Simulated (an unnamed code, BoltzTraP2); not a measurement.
# BaC2: band edges, effective masses and transport

Aim: where do the bands of BaC2 have their extrema, how heavy are electrons and holes, and what Seebeck coefficient follows?

Method: DFT PBEsol, scalar-relativistic, plane waves, PAW, in the unnamed code.

This is a report of a sequence of runs, with most program output left out.

### 1. The structure

It takes space group R-3m (No. 166, trigonal). Conventional cell: a = 5.238 Å, b = 5.238 Å, c = 7.458 Å, α = 90.00°, β = 90.00°, γ = 120.00°. Ba has 14 C at 3.08 to 3.56 Å nearest. Nearest to C lie 4 C at 1.27 to 3.26 Å and 7 Ba at 3.08 to 3.56 Å. Farther neighbours are not listed.

Structure file:

```cif
data_structure
_symmetry_space_group_name_H-M 'R-3m:H'
_symmetry_Int_Tables_number 166
_cell_length_a 5.2376
_cell_length_b 5.2376
_cell_length_c 7.4579
_cell_angle_alpha 90.000
_cell_angle_beta 90.000
_cell_angle_gamma 120.000
_cell_volume 177.18
loop_
_atom_site_label
_atom_site_type_symbol
_atom_site_symmetry_multiplicity
_atom_site_Wyckoff_symbol
_atom_site_fract_x
_atom_site_fract_y
_atom_site_fract_z
_atom_site_occupancy
Ba1 Ba 3 a 0.00000 0.00000 0.00000 1
C1 C 6 c 0.33333 0.66667 0.25160 1
```

### 2. A first look on a coarse mesh

A coarse mesh with broad smearing shows cheaply whether there is a gap and how far the cell is from rest. The later settings follow from it.

input.yaml

```yaml
crystal:
  lattice:
    - [2.618817, 1.511975, 2.485953]
    - [-2.618817, 1.511975, 2.485953]
    - [0.0, -3.02395, 2.485953]
  atoms:
    - { symbol: Ba, position: [1.0, 0.0, 0.0] }
    - { symbol: C, position: [0.584937, 0.584937, 0.584937] }
    - { symbol: C, position: [0.415063, 0.415063, 0.415063] }
kpoints:
  mp_grid: { grid: [6, 6, 6] }
hamiltonian:
  xc: pbesol
scf:
  occupations: { method: gaussian, width: 0.1 }
output:
  forces: true
  stress: true
  eigenvalues: true
```

Command:

```console
$ dft run input.yaml --threads 2 --pin off --max-ram 5120MiB --backend cpu --events-out ev --progress --plain --runs-dir out
```

Wall time 1.4 s (2 threads of Arm Neoverse V2, shared host); peak memory 0.31 GiB.

Numbers from this step:

| Quantity | Value |
| --- | --- |
| free energy | -6355.3963 eV |
| pressure | -3.184 GPa |
| energy per atom | -2118.4654 eV |
| volume per atom | 19.69 Å³ |
| VBM k | -0.5, -0.5, -0.5 |
| CBM k | 0, 0, 0 |
| gap on the ground-state mesh | 1.358 eV |
| direct gap on the ground-state mesh | 2.223 eV |

Force by atom:

```tsv
atom	x (eV/Å)	y (eV/Å)	z (eV/Å)	size
Ba1	0.0000	0.0000	0.0000	0.0000
C2	0.0000	0.0000	0.0633	0.0633
C3	0.0000	0.0000	-0.0633	0.0633
```

The cell starts stretched (-3.2 GPa), and the mesh shows a gap of 1.36 eV.

### 3. Relaxing the structure

Gaps and masses hang on the geometry, which is therefore relaxed at this level first.

input.yaml, the sections that differ from step 2:

```yaml
kpoints:
  mp_grid: { grid: [9, 9, 9] }
scf:
  occupations: { method: gaussian, width: 0.02 }
output:
  forces: true
  stress: true
  eigenvalues: true
  write_density: true
  write_potential: true
  elf: true
  volumetric_format: npy
relax:
  adjacent_minimum: "off"
  f_tol: 0.005
  max_steps: 80
  cell: { stress_tol: 0.05 }
# crystal, hamiltonian: as in step 2
```

The job ended after 20 s (2 threads; peak memory 0.37 GiB; 39 s of CPU time).

Step by step:

```tsv
step	energy less that of the first step (eV)	largest force component (eV/Å)	pressure (GPa)	volume (Å³)
1	0.0000	0.0639	-3.18	59.06
2	0.0155	0.2679	5.02	50.90
3	-0.0468	0.0725	-0.53	55.53
4	-0.0485	0.0238	0.05	54.95
5	-0.0484	0.0015	0.01	55.00
6*	-0.0452	0.0016	-0.08	55.00
7	-0.0451	0.1650	-0.19	54.92
8	-0.0453	0.0003	-0.02	54.94
9*	-0.0452	0.0002	-0.02	54.94
```

Relaxation steps marked * repeat the geometry before them on a plane-wave basis chosen anew for their cell, so energy and pressure can jump there. Relaxation steps 2, 7 were tried and not accepted.

Forces are held to the 12 operations that the run works with; a distortion that breaks them can't arise in this run.

```tsv
conventional cell, symmetrised	before	after	change
a (Å)	5.238	5.085	-2.9 %
b (Å)	5.238	5.085	-2.9 %
c (Å)	7.458	7.361	-1.3 %
volume (Å³/atom)	19.69	18.31	-7.0 %
```

The relaxed structure:

```xyz
3
Lattice="2.5425 1.4679 2.4536 -2.5425 1.4679 2.4536 0.0000 -2.9358 2.4536" Properties=species:S:1:pos:R:3 pbc="T T T"
Ba    2.5425    1.4679    2.4536
C     0.0000    0.0000    4.3129
C     0.0000    0.0000    3.0478
```

This step gave:

* free energy: -6355.4416 eV
* pressure: -0.02438 GPa
* energy per atom: -2118.4805 eV
* volume per atom: 18.31 Å³
* VBM k: 0.4444, 0.4444, -0.4444
* gap on the ground-state mesh: 1.217 eV
* direct gap on the ground-state mesh: 2.039 eV

Electrostatic potential energy in the ac plane of the conventional cell at fractional y = 0.000, with atoms of Ba and C within 0.2 Å of it. With pseudopotentials it is smooth inside the atoms' cores, unlike the true potential.

Values in eV, 20 rows by 14 columns, each cell a mean:
```
-36 -32 -19  -1   8  11  12  12  12  10   5 -10 -27 -35
-29 -23 -10   3   9  11  12  12  12  10   7  -3 -18 -27
-11  -6   2   7  10  11  11  12  11  10   8   5  -2 -10
  5   6   8   9  10  10  10  10  10  10  10   9   7   5
 10  11  11  11  10  10   9   9   9  10  11  11  11  10
  9  11  12  11  10   9   8   8   8  10  11  12  11  10
-15   0   9  11  10   9   7   7   8  10  11  11   6  -9
-41 -24   5  11  10   9   8   7   8  10  11   9  -7 -38
-41 -26   5  11  11   9   8   8   9  10  11   9  -9 -39
-28  -7   8  11  11  10   8   8   9  10  11  10   2 -20
-37 -16   7  11  11   9   8   8   9  10  11  10  -2 -31
-41 -29   4  11  10   9   8   8   8  10  11   9 -11 -40
-34 -14   7  11  10   9   7   7   8  10  11  10  -1 -29
  1   7  11  11  10   9   7   7   8  10  11  11   9   3
 11  11  12  11  10   9   8   8   9  10  11  11  11  11
  9   9  10  10  10  10  10  10  10  10  10  10   9   9
 -1   2   6   8  10  11  11  11  11  10   9   7   4   0
-20 -14  -3   6   9  11  12  12  11  10   8   2  -9 -19
-33 -28 -15   1   8  11  12  12  12  10   6  -6 -23 -32
-37 -33 -21  -2   8  11  12  12  12  10   4 -12 -29 -36
```
Columns run along a (5.1 Å; values clipped at the 3rd and 97th percentile), rows up along c (7.4 Å), edges of the conventional cell, whose origin can differ from the input's. Atoms in or near the plane, at fractional coordinates: Ba at (0.00, 0.00), C at (0.00, 0.59), C at (0.00, 0.41).

ELF in the ac plane of the conventional cell at fractional y = 0.000, with atoms of Ba and C within 0.2 Å of it. It is the smooth field of the valence electrons, not physical close to the nuclei.

Values, 20 rows by 14 columns, each cell a mean:
```
0.14 0.57 0.84 0.55 0.12 0.07 0.11 0.12 0.09 0.07 0.30 0.78 0.77 0.29
0.71 0.83 0.78 0.38 0.08 0.08 0.13 0.14 0.11 0.06 0.18 0.63 0.84 0.76
0.77 0.70 0.46 0.14 0.05 0.10 0.14 0.15 0.12 0.06 0.07 0.30 0.61 0.75
0.31 0.23 0.11 0.04 0.04 0.09 0.12 0.13 0.11 0.06 0.03 0.07 0.18 0.28
0.42 0.35 0.19 0.06 0.05 0.07 0.10 0.11 0.09 0.06 0.05 0.12 0.28 0.39
0.90 0.85 0.60 0.19 0.06 0.08 0.12 0.13 0.10 0.06 0.09 0.40 0.77 0.89
0.90 0.89 0.77 0.33 0.07 0.08 0.13 0.15 0.10 0.06 0.16 0.59 0.86 0.90
0.42 0.66 0.72 0.41 0.10 0.06 0.10 0.12 0.08 0.06 0.22 0.62 0.74 0.52
0.30 0.58 0.67 0.44 0.12 0.04 0.05 0.05 0.04 0.06 0.27 0.60 0.67 0.41
0.81 0.81 0.71 0.47 0.15 0.03 0.01 0.01 0.02 0.07 0.31 0.62 0.78 0.82
0.61 0.72 0.69 0.46 0.14 0.03 0.03 0.03 0.03 0.06 0.29 0.61 0.73 0.66
0.20 0.54 0.68 0.43 0.11 0.05 0.07 0.08 0.06 0.06 0.25 0.61 0.67 0.34
0.70 0.80 0.76 0.38 0.09 0.07 0.12 0.14 0.10 0.06 0.19 0.62 0.81 0.74
0.94 0.91 0.73 0.27 0.07 0.08 0.13 0.14 0.10 0.06 0.13 0.53 0.86 0.93
0.75 0.67 0.42 0.12 0.05 0.07 0.11 0.12 0.09 0.06 0.07 0.26 0.58 0.73
0.23 0.18 0.10 0.04 0.04 0.08 0.11 0.11 0.09 0.06 0.04 0.06 0.14 0.21
0.53 0.44 0.23 0.06 0.04 0.09 0.13 0.14 0.12 0.06 0.04 0.14 0.35 0.50
0.83 0.82 0.65 0.24 0.06 0.09 0.14 0.15 0.12 0.06 0.11 0.47 0.77 0.83
0.45 0.74 0.83 0.48 0.10 0.08 0.12 0.13 0.10 0.06 0.25 0.72 0.83 0.57
0.05 0.45 0.84 0.59 0.13 0.07 0.10 0.11 0.08 0.07 0.33 0.79 0.72 0.15
```
Columns run along a (5.1 Å), rows up along c (7.4 Å), edges of the conventional cell, whose origin can differ from the input's. Atoms in or near the plane, at fractional coordinates: Ba at (0.00, 0.00), C at (0.00, 0.59), C at (0.00, 0.41).

Valence density in the ac plane of the conventional cell at fractional y = 0.000, with atoms of Ba and C within 0.2 Å of it. It is the smooth field of the valence electrons, not physical close to the nuclei.

Values in e/Å³, 20 rows by 14 columns, each cell a mean:
```
0.7 1.2 1.1 0.4 0.1 0.1 0.1 0.1 0.1 0.1 0.2 0.7 1.3 0.9
1.3 1.2 0.7 0.2 0.1 0.1 0.1 0.1 0.1 0.1 0.1 0.4 1.0 1.3
0.8 0.6 0.3 0.1 0.1 0.1 0.1 0.1 0.1 0.1 0.1 0.2 0.4 0.7
0.2 0.2 0.1 0.1 0.0 0.1 0.1 0.1 0.1 0.1 0.0 0.1 0.1 0.2
0.2 0.1 0.1 0.1 0.1 0.1 0.1 0.1 0.1 0.1 0.1 0.1 0.1 0.2
0.5 0.3 0.2 0.1 0.1 0.1 0.1 0.2 0.1 0.1 0.1 0.1 0.2 0.4
1.3 0.8 0.3 0.1 0.1 0.1 0.1 0.1 0.1 0.1 0.1 0.2 0.5 1.1
1.8 1.2 0.5 0.2 0.1 0.1 0.1 0.1 0.1 0.1 0.1 0.3 0.8 1.6
2.0 1.3 0.5 0.2 0.1 0.1 0.1 0.1 0.1 0.1 0.1 0.3 0.9 1.8
2.5 1.4 0.5 0.2 0.1 0.0 0.0 0.0 0.0 0.1 0.1 0.3 0.9 2.1
2.4 1.4 0.5 0.2 0.1 0.0 0.0 0.0 0.0 0.1 0.1 0.3 0.9 2.0
1.8 1.2 0.5 0.2 0.1 0.1 0.1 0.1 0.1 0.1 0.1 0.3 0.9 1.6
1.7 1.1 0.4 0.2 0.1 0.1 0.1 0.1 0.1 0.1 0.1 0.3 0.7 1.5
0.9 0.5 0.2 0.1 0.1 0.1 0.1 0.2 0.1 0.1 0.1 0.2 0.4 0.7
0.3 0.2 0.1 0.1 0.1 0.1 0.1 0.1 0.1 0.1 0.1 0.1 0.2 0.3
0.2 0.1 0.1 0.0 0.1 0.1 0.1 0.1 0.1 0.1 0.0 0.1 0.1 0.2
0.4 0.3 0.1 0.1 0.1 0.1 0.1 0.1 0.1 0.1 0.1 0.1 0.2 0.4
1.1 0.9 0.4 0.1 0.1 0.1 0.1 0.1 0.1 0.1 0.1 0.3 0.7 1.0
1.1 1.3 0.9 0.3 0.1 0.1 0.1 0.1 0.1 0.1 0.2 0.6 1.2 1.2
0.4 1.1 1.1 0.4 0.1 0.1 0.1 0.1 0.1 0.1 0.2 0.8 1.3 0.7
```
Columns run along a (5.1 Å), rows up along c (7.4 Å), edges of the conventional cell, whose origin can differ from the input's. Atoms in or near the plane, at fractional coordinates: Ba at (0.00, 0.00), C at (0.00, 0.59), C at (0.00, 0.41).

### 4. Tighter thresholds

The runs that follow take small differences, which need a base closer to rest than an ordinary relaxation gives.

input.yaml

```yaml
crystal:
  lattice:
    - [2.542510341, 1.4679190298, 2.4535676714]
    - [-2.542510341, 1.4679190298, 2.4535676714]
    - [0.0, -2.9358380595, 2.4535676714]
  atoms:
    - { symbol: Ba, position: [1.0, 0.0, 0.0] }
    - { symbol: C, position: [0.5859399432, 0.5859399432, 0.5859399432] }
    - { symbol: C, position: [0.4140600568, 0.4140600568, 0.4140600568] }
kpoints:
  mp_grid: { grid: [9, 9, 9] }
hamiltonian:
  xc: pbesol
scf:
  occupations: { method: fixed }
output:
  forces: true
  stress: true
  eigenvalues: true
relax:
  adjacent_minimum: "off"
  f_tol: 0.001
  max_steps: 60
  cell: { stress_tol: 0.01 }
```

Run time: 7.7 s. Hardware: 2 threads; peak memory 0.36 GiB; 15 s of CPU time.

Little changed from the start: no atom moved by 0.005 Å and no cell edge by 0.1 %.

Numbers from this step:

| Quantity | Value |
| --- | --- |
| pressure | -0.001080 GPa |
| gap on the ground-state mesh | 1.216 eV |
| direct gap on the ground-state mesh | 2.038 eV |

### 5. Bands over the whole zone

A mesh of 18×18×18 points at fixed density shows where the extrema lie and feeds the interpolation.

input.yaml

```yaml
crystal:
  lattice:
    - [2.5416956291, 1.4674486557, 2.4538814768]
    - [-2.5416956291, 1.4674486557, 2.4538814768]
    - [0.0, -2.9348973113, 2.4538814769]
  atoms:
    - { symbol: Ba, position: [1.0, 0.0, 0.0] }
    - { symbol: C, position: [0.5859284659, 0.5859284659, 0.5859284659] }
    - { symbol: C, position: [0.4140715341, 0.4140715341, 0.4140715341] }
kpoints:
  mp_grid: { grid: [9, 9, 9] }
  band_path:
    path:
      - [[0.0, 0.0, 0.0], [0.5, 0.5, 0.5], [0.59492172, 0.40507828, 0.5]]
      - [[0.5, -0.40507828, 0.40507828], [0.5, 0.0, 0.0], [0.0, 0.0, 0.0], [0.45253914, -0.45253914, 0.0]]
      - [[0.54746086, 0.0, 0.45253914], [0.5, 0.0, 0.5], [0.0, 0.0, 0.0]]
    npoints: 8
hamiltonian:
  xc: pbesol
scf:
  occupations: { method: gaussian, width: 0.01 }
  n_extra_bands: 9
output:
  eigenvalues: true
  boltztrap: { nscf_kmesh: [18, 18, 18] }
checkpoint:
  read: start.run
  write: ck
  compress: false
  write_wavefunctions: false
  write_every: 100000
```

It took 11 s on 2 threads; peak memory 0.48 GiB; 22 s of CPU time.

Electronic bands along the path, in eV, zero at the Fermi level of the run; v1 is the highest filled band, c1 the lowest empty one:

```tsv
point	v4	v3	v2	v1	c1	c2	c3	c4
Γ	-3.08	-2.74	-1.43	-1.43	0.61	0.61	4.68	4.68
halfway	-4.35	-2.78	-2.78	-1.69	3.48	3.48	4.26	4.26
T	-5.66	-3.85	-3.85	-0.57	6.03	6.03	6.97	6.97
halfway	-5.61	-3.80	-3.76	-0.58	5.68	5.90	6.71	6.93
H2	-5.46	-3.66	-3.52	-0.61	5.01	5.55	6.17	6.75
jump to H0	-5.46	-3.66	-3.52	-0.61	5.01	5.55	6.17	6.75
halfway	-4.45	-3.03	-2.07	-1.04	3.06	3.50	4.72	5.39
L	-4.88	-2.54	-2.08	-1.31	2.36	3.00	5.03	5.17
halfway	-4.18	-2.48	-1.76	-1.42	1.17	2.52	4.21	5.27
Γ	-3.08	-2.74	-1.43	-1.43	0.61	0.61	4.68	4.68
halfway	-3.76	-3.31	-1.79	-1.53	1.95	3.28	4.39	5.74
S0	-4.01	-2.58	-2.27	-1.69	1.95	3.78	4.26	5.17
jump to S2	-4.01	-2.58	-2.27	-1.69	1.95	3.78	4.26	5.17
halfway	-4.01	-2.52	-2.30	-1.68	1.87	3.69	4.26	5.15
F	-4.01	-2.50	-2.30	-1.67	1.85	3.66	4.26	5.15
halfway	-4.34	-2.15	-2.06	-1.57	2.41	2.96	3.25	4.77
Γ	-3.08	-2.74	-1.43	-1.43	0.61	0.61	4.68	4.68
```

The path shows an indirect gap of 1.18 eV (valence top at T, conduction bottom at Γ). The least direct gap is 2.04 eV.

### 6. Effective masses

The curvature is taken from levels at small steps around each extremum, in 13 directions and at two step lengths.

input.yaml, the sections that differ from step 5:

```yaml
kpoints:
  mp_grid: { grid: [9, 9, 9] }
output:
  eigenvalues: true
  eigenstates:
    kpoints:
      - [0.0, 0.0, 0.0]
      - [0.003236187, -0.003236187, 0.0]
      - [0.001868414, 0.001868414, -0.003736827]
      - [0.003124379, 0.003124379, 0.003124379]
      - [0.003609498, -0.000967162, -0.002642336]
      - [0.000967162, -0.003609498, 0.002642336]
      - [0.0044976, -7.9061e-05, 0.00220927]
      - [7.9061e-05, -0.0044976, -0.00220927]
      [... 98 more points cut here ...]
# crystal, hamiltonian, scf, checkpoint: as in step 5
```

Elapsed: 4.1 s, on 2 threads; peak memory 0.35 GiB.

This step gave:

```yaml
gap: 1.182 eV
least_direct_gap_at_the_extrema: 2.038 eV
```

Principal masses from central differences at 0.008 and 0.03 1/Å; none where several bands meet, where no mass tensor could be fitted or where the gap at the point is too small for a parabola. Band extrema:

```tsv
band	point	k1	k2	k3	valleys in the zone	degeneracy	E - E_VBM (eV)	direct gap there (eV)	m1 (m_e)	m2 (m_e)	m3 (m_e)	DOS mass of one valley (m_e)	conductivity mass (m_e)	non-parabolicity (1/eV)
conduction	Γ	0	0	0	1	2	1.182	2.038	-	-	-	-	-	-
valence	T	-0.5	-0.5	-0.5	1	1	0	6.6	0.479	5.36	5.37	2.4	1.22	-
```

Cartesian directions of the cell. Directional masses, by row:

```tsv
band	point	branch from the edge	offset from the edge (eV)	m along 100 (m_e)	m along 010 (m_e)	m along 001 (m_e)	m along 110 (m_e)	m along 101 (m_e)	m along 011 (m_e)	m along 111 (m_e)
conduction	Γ	1	0	0.705	0.705	0.365	0.705	0.702	0.514	0.973
conduction	Γ	2	0	0.318	0.318	0.365	0.318	0.278	0.325	0.26
valence	T	1	0	5.3	5.3	0.476	5.24	0.881	0.888	1.23
```

Band alignment, in eV, zero at the valence-band maximum:

```tsv
	energy (eV)
conduction Γ	1.18
conduction Γ	1.18
valence T	0.00
```

The refined gap is 1.182 eV, 34 meV under the value on the ground-state mesh, which misses an extremum. Spin–orbit coupling is left out, and with these heavy atoms it can move the edges and change the masses.

[end of part 1 of 2]

[Launcher and loader lines and one remark on files are left out of these logs.]

[Logs are printed without paths, hosts, clocks, repeated set-up lines and the standing remarks that a program may print on its own settings, such as how far it seeks lower states.]

[Hosts, paths, dates, database ids (printed as entryN), source tags and the programs' standing remarks are cut or masked in the printed files.]
